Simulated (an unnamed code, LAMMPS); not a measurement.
## An extra electron or hole in a frame of amorphous poly(p-phenylene) (as short chains C38H30) from 300 K (204 atoms)

Aim: add and remove one electron in a frame of amorphous poly(p-phenylene) (as short chains C38H30) from 300 K (204 atoms), with atoms held and relaxed, and read trapping energy and localisation.

Calculated with the unnamed code; Kohn-Sham DFT, PBE+D4, PAW (set soft_2), plane waves.

## Step 1: The starting structure

The cell holds 204 atoms: 114 C and 90 H. Its edges and angles: a = 13.094 Å, b = 13.094 Å, c = 13.094 Å, α = 90.0°, β = 90.0°, γ = 90.0°. 3 poly(p-phenylene) chains of 6 units with methyl end groups placed at random, at 1.08 g/cm³; overlaps pushed apart, then 20 ps at 800 K with MMFF94 bonds, angles, torsions, charges and radii (Halgren, J. Comput. Chem. 17, 490 (1996)) in harmonic and 12-6 forms. Snapshot after 30 ps at 300 K and fixed volume.

What the set-up can't give: The network of contacts between molecules at the start is that of the classical potential that made the cell, and needn't be the one that DFT or experiment would give. Sampling is at Γ alone, for a cell whose shortest periodic width is 13 Å.

## Step 2: Single point at the start

The forces at the start show how far the geometry lies from a minimum of this functional.

input.yaml reads:

```yaml
crystal:
  lattice:
    - [13.09353, 0.0, 0.0]
    - [0.0, 13.09353, 0.0]
    - [0.0, 0.0, 13.09353]
  atoms:
    - { symbol: C, position: [0.11594, 0.16367, 0.51658] }
    - { symbol: C, position: [0.11067, 0.05685, 0.48353] }
    - { symbol: C, position: [0.11311, 0.97658, 0.55024] }
    - { symbol: C, position: [0.12039, 0.87675, 0.51071] }
    - { symbol: C, position: [0.12511, 0.85866, 0.40683] }
    - { symbol: C, position: [0.1232, 0.93945, 0.33586] }
    - { symbol: C, position: [0.10744, 0.03849, 0.37681] }
    - { symbol: C, position: [0.13255, 0.75676, 0.36754] }
    - { symbol: C, position: [0.19834, 0.73179, 0.28687] }
    - { symbol: C, position: [0.1937, 0.63723, 0.2425] }
    - { symbol: C, position: [0.13403, 0.55762, 0.27811] }
    - { symbol: C, position: [0.06905, 0.58463, 0.36207] }
    - { symbol: C, position: [0.06462, 0.68214, 0.40435] }
    - { symbol: C, position: [0.12976, 0.45936, 0.22668] }
    - { symbol: C, position: [0.17116, 0.37881, 0.28049] }
    - { symbol: C, position: [0.17768, 0.28711, 0.22947] }
    - { symbol: C, position: [0.13857, 0.26935, 0.13232] }
    - { symbol: C, position: [0.08524, 0.35243, 0.08913] }
    - { symbol: C, position: [0.09097, 0.45271, 0.12963] }
    - { symbol: C, position: [0.1447, 0.16979, 0.07857] }
    - { symbol: C, position: [0.1014, 0.15399, 0.97727] }
    - { symbol: C, position: [0.10903, 0.05677, 0.9298] }
    - { symbol: C, position: [0.16308, 0.98002, 0.97393] }
    - { symbol: C, position: [0.21778, 0.99824, 0.06619] }
    - { symbol: C, position: [0.20463, 0.08811, 0.11933] }
    - { symbol: C, position: [0.16684, 0.87832, 0.92602] }
    - { symbol: C, position: [0.18131, 0.86188, 0.82243] }
    - { symbol: C, position: [0.19626, 0.76475, 0.78519] }
    - { symbol: C, position: [0.20748, 0.68116, 0.84819] }
    - { symbol: C, position: [0.19105, 0.69763, 0.94939] }
    - { symbol: C, position: [0.17564, 0.79326, 0.99158] }
    - { symbol: C, position: [0.22543, 0.57873, 0.80344] }
    [... 166 atom lines left out ...]
    - { symbol: H, position: [0.57975, 0.52593, 0.53894] }
    - { symbol: H, position: [0.62799, 0.82584, 0.61865] }
    - { symbol: H, position: [0.57572, 0.8964, 0.45984] }
    - { symbol: H, position: [0.69143, 0.69796, 0.71732] }
    - { symbol: H, position: [0.56305, 0.65314, 0.73099] }
    - { symbol: H, position: [0.67635, 0.57071, 0.69235] }
kpoints:
  mp_grid: { grid: [1, 1, 1] }
hamiltonian:
  xc: pbe
  dispersion: d4
scf:
  occupations: { method: gaussian, width: 0.05 }
output:
  forces: true
```

Run with:

```
dft run input.yaml --threads 4 --pin off --max-ram 8192MiB --backend cpu --events-out ev --progress --plain --runs-dir out
```

Numbers of over 12 decimals in the logs are rounded to 6 here.

Output:

```text
Engine: dft, x86_64-unknown-linux-gnu
Pseudopotentials: kind: paw
Pseudopotential: C, paw, valence charge 4, recommended cutoff 420 eV (normal), C.paw
Pseudopotential: H, paw, valence charge 1, recommended cutoff 420 eV (normal), H.paw
Functional definition: PBE
  parameter kappa = 0.804
  parameter beta = 0.066725
  exchange = pbe_x(kappa = kappa, mu = beta*pi^2/3)
  correlation = pbe_c(beta = beta)
Crystal: 204 atoms, lattice volume = 2244.762 Å³
Basis set: ecut = 420 eV, 43819 PW (Γ), exchange–correlation on 180×180×180 points (8 copies of the dense FFT grid, shifted against one another)
Bands: 477, of which v1, the nominal top of the filled ones, is band 273 counted from 1 (272 counted from 0)
Symmetry: 1 space group operations
Space group: P1 (ITA 1), of the structure as read, at distance tolerance 1.3e-4 Å
k-points: 1
Non-local potential: C, projectors of the file, l = 0: 2, l = 1: 2, l = 2: 1
Non-local potential: H, projectors of the file, l = 0: 2, l = 1: 1
PAW form: soft (Blöchl's): semilocal exchange-correlation on the pseudo side does not see the compensation charge
PAW one-centre angular grid: C, 110 points (default); XC on 64 Gauss nodes
PAW one-centre angular grid: H, 110 points (default); XC on 64 Gauss nodes
Initial density: superposition of atomic densities (neutral atoms: chi_scale 0, normalization atom), corrected by the library's trained network
Initial wavefunctions: pseudopotential atomic-orbital guess
Functional: x = pbe(κ = 0.804, μ = 0.219515), c = pbe(β = 0.066725)
SCF iter   1: F=—  HF=-30045.207145 eV  |F-HF|=—  |Δ(HF+E_count)|=         —  Δρ=3.59e-3  dr2=4.39e-1  ethr=1.77e-3  ⟨swp⟩=6.0  Hψ=2192  notcnv=0  defer=101
preconditioner: auto → Resta (q_TF=auto, 2.156 Å⁻¹)  ε∞=2.5  [insulator: Δε(μ)=2.728 eV  Ē_g=14.934 eV  σ=0.050 eV  W_gap=1.00  n_scr=388 (ndim 8)  ℏωp=18.3 eV  f_vac=0.226  D(μ)=0.00/eV (n_scr^D=0)  ε∞_Penn≈2.5]
SCF iter   2: F=—  HF=-30045.158385 eV  |F-HF|=—  |Δ(HF+E_count)|=   4.88e-2  Δρ=1.77e-3  dr2=7.70e-2  ethr=8.04e-5  ⟨swp⟩=3.0  Hψ=828  notcnv=0  defer=180
SCF iter   3: F=—  HF=-30045.174346 eV  |F-HF|=—  |Δ(HF+E_count)|=   1.60e-2  Δρ=6.97e-4  dr2=1.39e-2  ethr=1.41e-5  ⟨swp⟩=2.0  Hψ=460  notcnv=0  defer=19
automatic band count: iteration 3 solves 316 bands in place of 477: the levels show a gap, and the empty bands left out lie too high to hold charge; the band table lists the bands solved (type scf.n_extra_bands for more)
SCF iter   4: F=—  HF=-30045.177054 eV  |F-HF|=—  |Δ(HF+E_count)|=   2.71e-3  Δρ=2.18e-4  dr2=1.86e-3  ethr=2.54e-6  ⟨swp⟩=2.0  Hψ=499  notcnv=0  defer=19
SCF iter   5: F=—  HF=-30045.177377 eV  |F-HF|=—  |Δ(HF+E_count)|=   3.23e-4  Δρ=9.65e-5  dr2=3.56e-4  ethr=3.41e-7  ⟨swp⟩=2.0  Hψ=506  notcnv=0  defer=19
SCF iter   6: F=—  HF=-30045.177345 eV  |F-HF|=—  |Δ(HF+E_count)|=   3.22e-5  Δρ=3.56e-5  dr2=3.52e-5  ethr=6.52e-8  ⟨swp⟩=2.0  Hψ=488  notcnv=0  defer=19
SCF iter   7: F=—  HF=-30045.177674 eV  |F-HF|=—  |Δ(HF+E_count)|=   3.29e-4  Δρ=1.26e-5  dr2=6.01e-6  ethr=6.44e-9  ⟨swp⟩=2.0  Hψ=559  notcnv=0  defer=35
SCF iter   8: F=—  HF=-30045.177673 eV  |F-HF|=—  |Δ(HF+E_count)|=   6.14e-7  Δρ=3.83e-6  dr2=4.88e-7  ethr=1.10e-9  ⟨swp⟩=2.0  Hψ=530  notcnv=0  defer=35
SCF iter   9: F=-30045.177673 eV  HF=-30045.177673 eV  |F-HF|=3.88e-8  |Δ(HF+E_count)|=   8.71e-8  Δρ=1.56e-6  dr2=9.60e-8  ethr=1.83e-11  ⟨swp⟩=4.0  Hψ=1085  notcnv=0
SCF 1 converged in 9 iterations: F = -30045.177673 eV  dr2 = 9.60e-8
  greatest PAW one-centre occupation: 0.700 electrons in one spin orbital (limit 2), on the C atom at site 100 (counted from 0), in its partial waves of l = 0
SCF converged after 9 iterations
Free energy (F): -30045.177673 eV
Harris-Foulkes:  -30045.177673 eV  (|F-HF|=3.88e-8)
Internal energy: -30045.177673 eV  (E = F + TS)
E sigma→0 (E₀):  -30045.177673 eV
Fermi energy:    1.650995 eV
--- Per-component energies (eV) ---
  E_band       = -3715.329032
  E_kinetic    = 11647.054445
  E_local      = -36663.828740  (includes V_loc(G=0)·N_el)
  E_nonlocal   = 3298.235618
  E_hartree    = 13336.149092
  E_xc         = -6287.272258
  E_vxc        = -7820.612271  (∫ρ·V_xc dr)
  E_paw        = -11384.378419  (= ΣΔE_a)
  E_vpaw       = -848.345992  (= ΣTr[D̂ρ^β])
  E_aug_tail   = -0.123684  (compensation charges beyond the density's cutoff)
  E_ewald      = -3976.985254
  E_disp       = -14.028473  (pairwise vdW)
  E_smearing   = -0.000000  (= −TS)
  E_closure    = -0.000000  (closes the sum)
  Σ components = -30045.177673   (vs F -30045.177673, Δ=0.00e0)
--- Forces (eV/Å), atoms counted from 1 ---
  atom   1  C     -1.04589608    -0.15918949     0.88857498
  atom   2  C      0.62378980    -0.02968046    -1.72404958
  atom   3  C      0.44232389    -1.50633784     0.12595741
  atom   4  C     -0.07289907     0.23403916     1.03600157
  atom   5  C      0.56937120     0.72266542    -0.60501694
  atom   6  C     -0.83235013     1.43447137     1.24256553
  atom   7  C      0.30351272    -1.31014222    -0.10552344
  atom   8  C     -0.24501921    -0.96668478     0.01282129
  atom   9  C     -0.46146114     1.62152212    -0.14767525
  atom  10  C      1.09977871    -0.57295295    -0.84619909
  atom  11  C     -1.32517911     1.85295102     1.46036665
  atom  12  C     -0.27520906    -0.54888680    -0.97325630
  atom  13  C      1.34119280    -0.87795832    -0.63812248
  atom  14  C      0.55937322     1.61856793     1.45532433
[...]
atom 203  H      0.63873127    -0.67864357     0.69649720
  atom 204  H     -0.36662805    -0.89622213     0.33447572
  max |Σ_I F_I| component: 8.75e-5 eV/Å
```

The job ended after 17 s (4 threads of Intel Xeon Platinum 8375C at 2.90GHz (Ice Lake), shared host; peak memory 3 GiB).

Reading the cycles: dr2 is the Hartree energy of the density residual (eV), the measure of convergence; HF is the Harris–Foulkes estimate of the energy, which meets the free energy F at convergence.

The r.m.s. force at the start is 0.92 eV/Å.

## Step 3: Relaxation

With the cell held, the atoms are moved downhill towards a nearby minimum.

input.yaml reads:

```yaml
crystal:
  lattice:
    - [13.09353, 0.0, 0.0]
    - [0.0, 13.09353, 0.0]
    - [0.0, 0.0, 13.09353]
  atoms:
    [... the 204 atom lines of step 2 ...]
kpoints:
  mp_grid: { grid: [1, 1, 1] }
hamiltonian:
  xc: pbe
  dispersion: d4
scf:
  occupations: { method: gaussian, width: 0.05 }
output:
  forces: true
relax:
  f_tol: 0.05
  max_steps: 120
```

Output:

```text
[...]
Crystal: 204 atoms, lattice volume = 2244.762 Å³
Basis set: ecut = 420 eV, 43819 PW (Γ), exchange–correlation on 180×180×180 points (8 copies of the dense FFT grid, shifted against one another)
Bands: 477, of which v1, the nominal top of the filled ones, is band 273 counted from 1 (272 counted from 0)
Symmetry: 1 space group operations
[...]
k-points: 1
[...]
SCF iter   1: F=—  HF=-30045.207143 eV  |F-HF|=—  |Δ(HF+E_count)|=         —  Δρ=3.59e-3  dr2=4.39e-1  ethr=1.77e-3  ⟨swp⟩=6.0  Hψ=2192  notcnv=0  defer=101
[...]
SCF iter   5: F=—  HF=-30045.177669 eV  |F-HF|=—  |Δ(HF+E_count)|=   3.45e-4  Δρ=9.40e-5  dr2=3.35e-4  ethr=3.32e-7  ⟨swp⟩=2.0  Hψ=506  notcnv=0  defer=196
SCF iter   6: F=-30045.177661 eV  HF=-30045.177665 eV  |F-HF|=4.36e-6  |Δ(HF+E_count)|=   3.96e-6  Δρ=3.59e-5  dr2=3.73e-5  ethr=1.14e-8  ⟨swp⟩=3.0  Hψ=1286  notcnv=0
SCF 1 converged in 6 iterations: F = -30045.177661 eV  dr2 = 3.73e-5
[...]
relax step   1: F+E_penalty+E_count = -30045.17766077 eV  Δ(F+E_penalty+E_count) = +0.000e0 eV  max|allowed force component| = 3.679e0 eV/Å  Δτ_max = 0.0000 Å  (6 SCF iters, dr2 threshold 6.25e-5 eV, accepted)
[...]
relax step   2: F+E_penalty+E_count = -30051.14666464 eV  Δ(F+E_penalty+E_count) = -5.969e0 eV  max|allowed force component| = 1.714e0 eV/Å  Δτ_max = 0.1948 Å  (6 SCF iters, dr2 threshold 1.00e-4 eV, accepted)
[...]
relax step   3: F+E_penalty+E_count = -30052.44504524 eV  Δ(F+E_penalty+E_count) = -1.298e0 eV  max|allowed force component| = 5.033e-1 eV/Å  Δτ_max = 0.1924 Å  (6 SCF iters, dr2 threshold 1.00e-4 eV, accepted)
relax step   4: F+E_penalty+E_count = -30052.75279356 eV  Δ(F+E_penalty+E_count) = -3.077e-1 eV  max|allowed force component| = 1.548e-1 eV/Å  Δτ_max = 0.1926 Å  (7 SCF iters, dr2 threshold 2.19e-5 eV, accepted)
relax step   5: F+E_penalty+E_count = -30052.90512565 eV  Δ(F+E_penalty+E_count) = -1.523e-1 eV  max|allowed force component| = 1.287e-1 eV/Å  Δτ_max = 0.1947 Å  (9 SCF iters, accepted)
relax step   6: F+E_penalty+E_count = -30053.00845991 eV  Δ(F+E_penalty+E_count) = -1.033e-1 eV  max|allowed force component| = 1.298e-1 eV/Å  Δτ_max = 0.1947 Å  (9 SCF iters, accepted)
relax step   7: F+E_penalty+E_count = -30053.09833100 eV  Δ(F+E_penalty+E_count) = -8.987e-2 eV  max|allowed force component| = 1.921e-1 eV/Å  Δτ_max = 0.1946 Å  (7 SCF iters, dr2 threshold 1.16e-5 eV, accepted)
relax step   8: F+E_penalty+E_count = -30053.17743348 eV  Δ(F+E_penalty+E_count) = -7.910e-2 eV  max|allowed force component| = 2.896e-1 eV/Å  Δτ_max = 0.1961 Å  (7 SCF iters, dr2 threshold 3.69e-5 eV, accepted)
relax step   9: F+E_penalty+E_count = -30053.23828337 eV  Δ(F+E_penalty+E_count) = -6.085e-2 eV  max|allowed force component| = 2.793e-1 eV/Å  Δτ_max = 0.1948 Å  (6 SCF iters, dr2 threshold 8.39e-5 eV, accepted)
relax step  10: F+E_penalty+E_count = -30053.28455857 eV  Δ(F+E_penalty+E_count) = -4.628e-2 eV  max|allowed force component| = 1.938e-1 eV/Å  Δτ_max = 0.1943 Å  (6 SCF iters, dr2 threshold 7.25e-5 eV, accepted)
relax step  11: F+E_penalty+E_count = -30053.32120354 eV  Δ(F+E_penalty+E_count) = -3.664e-2 eV  max|allowed force component| = 2.346e-1 eV/Å  Δτ_max = 0.1942 Å  (7 SCF iters, dr2 threshold 1.81e-5 eV, accepted)
relax step  12: F+E_penalty+E_count = -30053.34764251 eV  Δ(F+E_penalty+E_count) = -2.644e-2 eV  max|allowed force component| = 3.103e-1 eV/Å  Δτ_max = 0.1940 Å  (6 SCF iters, dr2 threshold 2.65e-5 eV, accepted)
relax step  13: F+E_penalty+E_count = -30053.36662670 eV  Δ(F+E_penalty+E_count) = -1.898e-2 eV  max|allowed force component| = 4.333e-1 eV/Å  Δτ_max = 0.1948 Å  (6 SCF iters, dr2 threshold 9.63e-5 eV, accepted)
relax step  14: F+E_penalty+E_count = -30053.38213811 eV  Δ(F+E_penalty+E_count) = -1.551e-2 eV  max|allowed force component| = 4.592e-1 eV/Å  Δτ_max = 0.1480 Å  (6 SCF iters, dr2 threshold 1.00e-4 eV, accepted)
relax step  15: F+E_penalty+E_count = -30053.39853078 eV  Δ(F+E_penalty+E_count) = -1.639e-2 eV  max|allowed force component| = 4.216e-1 eV/Å  Δτ_max = 0.1539 Å  (6 SCF iters, dr2 threshold 1.00e-4 eV, accepted)
relax step  16: F+E_penalty+E_count = -30053.41281365 eV  Δ(F+E_penalty+E_count) = -1.428e-2 eV  max|allowed force component| = 3.798e-1 eV/Å  Δτ_max = 0.1573 Å  (6 SCF iters, dr2 threshold 1.00e-4 eV, accepted)
relax step  17: F+E_penalty+E_count = -30053.42433714 eV  Δ(F+E_penalty+E_count) = -1.152e-2 eV  max|allowed force component| = 2.821e-1 eV/Å  Δτ_max = 0.1166 Å  (6 SCF iters, dr2 threshold 1.00e-4 eV, accepted)
relax step  18: F+E_penalty+E_count = -30053.43577680 eV  Δ(F+E_penalty+E_count) = -1.144e-2 eV  max|allowed force component| = 1.553e-1 eV/Å  Δτ_max = 0.0952 Å  (6 SCF iters, dr2 threshold 4.39e-5 eV, accepted)
relax step  19: F+E_penalty+E_count = -30053.44870432 eV  Δ(F+E_penalty+E_count) = -1.293e-2 eV  max|allowed force component| = 1.029e-1 eV/Å  Δτ_max = 0.1957 Å  (8 SCF iters, dr2 threshold 7.30e-6 eV, accepted)
relax step  20: F+E_penalty+E_count = -30053.45448365 eV  Δ(F+E_penalty+E_count) = -5.779e-3 eV  max|allowed force component| = 1.088e-1 eV/Å  Δτ_max = 0.0825 Å  (7 SCF iters, dr2 threshold 3.20e-6 eV, accepted)
relax step  21: F+E_penalty+E_count = -30053.46340790 eV  Δ(F+E_penalty+E_count) = -8.924e-3 eV  max|allowed force component| = 1.207e-1 eV/Å  Δτ_max = 0.0987 Å  (6 SCF iters, dr2 threshold 5.19e-6 eV, accepted)
relax step  22: F+E_penalty+E_count = -30053.47090414 eV  Δ(F+E_penalty+E_count) = -7.496e-3 eV  max|allowed force component| = 1.801e-1 eV/Å  Δτ_max = 0.1390 Å  (6 SCF iters, dr2 threshold 1.46e-5 eV, accepted)
relax step  23: F+E_penalty+E_count = -30053.47392786 eV  Δ(F+E_penalty+E_count) = -3.024e-3 eV  max|allowed force component| = 2.061e-1 eV/Å  Δτ_max = 0.0882 Å  (5 SCF iters, dr2 threshold 3.24e-5 eV, accepted)
relax step  24: F+E_penalty+E_count = -30053.47832817 eV  Δ(F+E_penalty+E_count) = -4.400e-3 eV  max|allowed force component| = 1.532e-1 eV/Å  Δτ_max = 0.0360 Å  (5 SCF iters, dr2 threshold 4.25e-5 eV, accepted)
relax step  25: F+E_penalty+E_count = -30053.48174557 eV  Δ(F+E_penalty+E_count) = -3.417e-3 eV  max|allowed force component| = 7.262e-2 eV/Å  Δτ_max = 0.0455 Å  (5 SCF iters, dr2 threshold 1.30e-5 eV, accepted)
relax step  26: F+E_penalty+E_count = -30053.48410343 eV  Δ(F+E_penalty+E_count) = -2.358e-3 eV  max|allowed force component| = 4.102e-2 eV/Å  Δτ_max = 0.0570 Å  (8 SCF iters, accepted)
relax step  27: F+E_penalty+E_count = -30053.48591333 eV  Δ(F+E_penalty+E_count) = -1.810e-3 eV  max|allowed force component| = 6.663e-2 eV/Å  Δτ_max = 0.1024 Å  (9 SCF iters, accepted)
relax step  28: F+E_penalty+E_count = -30053.48686160 eV  Δ(F+E_penalty+E_count) = -9.483e-4 eV  max|allowed force component| = 2.346e-2 eV/Å  Δτ_max = 0.0329 Å  (7 SCF iters, accepted)
relax step  29: F+E_penalty+E_count = -30053.48772919 eV  Δ(F+E_penalty+E_count) = -8.676e-4 eV  max|allowed force component| = 2.005e-2 eV/Å  Δτ_max = 0.0526 Å  (8 SCF iters, accepted)
[...]
relax step  30: F+E_penalty+E_count = -30053.48839942 eV  Δ(F+E_penalty+E_count) = -6.702e-4 eV  max|allowed force component| = 2.579e-2 eV/Å  Δτ_max = 0.0746 Å  (8 SCF iters, accepted)
SCF converged after 8 iterations
Free energy (F): -30053.488399 eV
[...]
Internal energy: -30053.488399 eV  (E = F + TS)
E sigma→0 (E₀):  -30053.488399 eV
Fermi energy:    1.671263 eV
[...]
Σ components = -30053.488399   (vs F -30053.488399, Δ=0.00e0)
--- Forces (eV/Å), atoms counted from 1 ---
  atom   1  C      0.00332804    -0.01250192    -0.00694438
  atom   2  C      0.00000109     0.00312073     0.00049209
  atom   3  C      0.00377294    -0.00081450    -0.00189581
  atom   4  C     -0.00527044     0.00035856     0.00539068
[...]
atom 204  H     -0.00379238     0.00486548     0.00756220
  max |Σ_I F_I| component: 4.29e-5 eV/Å
--- Relaxed structure (30 steps of the walk, 30 accepted, 0 SCFs on fresh bases) ---
  F+E_penalty+E_count = -30053.48839942 eV   max|allowed force component| = 2.579e-2 eV/Å
  atoms:
    - { symbol: C, position: [0.048728, 0.156558, 0.486814] }
    - { symbol: C, position: [0.077597, 0.050541, 0.454264] }
    - { symbol: C, position: [0.098988, 0.973421, 0.525087] }
    - { symbol: C, position: [0.120709, 0.874157, 0.493542] }
[...]
- { symbol: H, position: [0.661368, 0.591002, 0.746955] }
```

Elapsed: 7.6 min, on 4 threads; peak memory 3 GiB.

The relaxation converged after 30 steps, 8.31 eV below its start, with a largest force component of 0.026 eV/Å.

(Part 1 of 4 ends here.)

[Logs are printed without paths, hosts, clocks, repeated set-up lines and the standing remarks that a program may print on its own settings, such as how far it seeks lower states.]

[Hosts, paths, dates, database ids (printed as entryN), source tags and the programs' standing remarks are cut or masked in the printed files.]

[The MMFF94 radii named for the starting cell were scaled by 0.96; in molecules described by MMFF94, hydrogen bound to N, O or S took a small fixed 12-6 site in their place.]
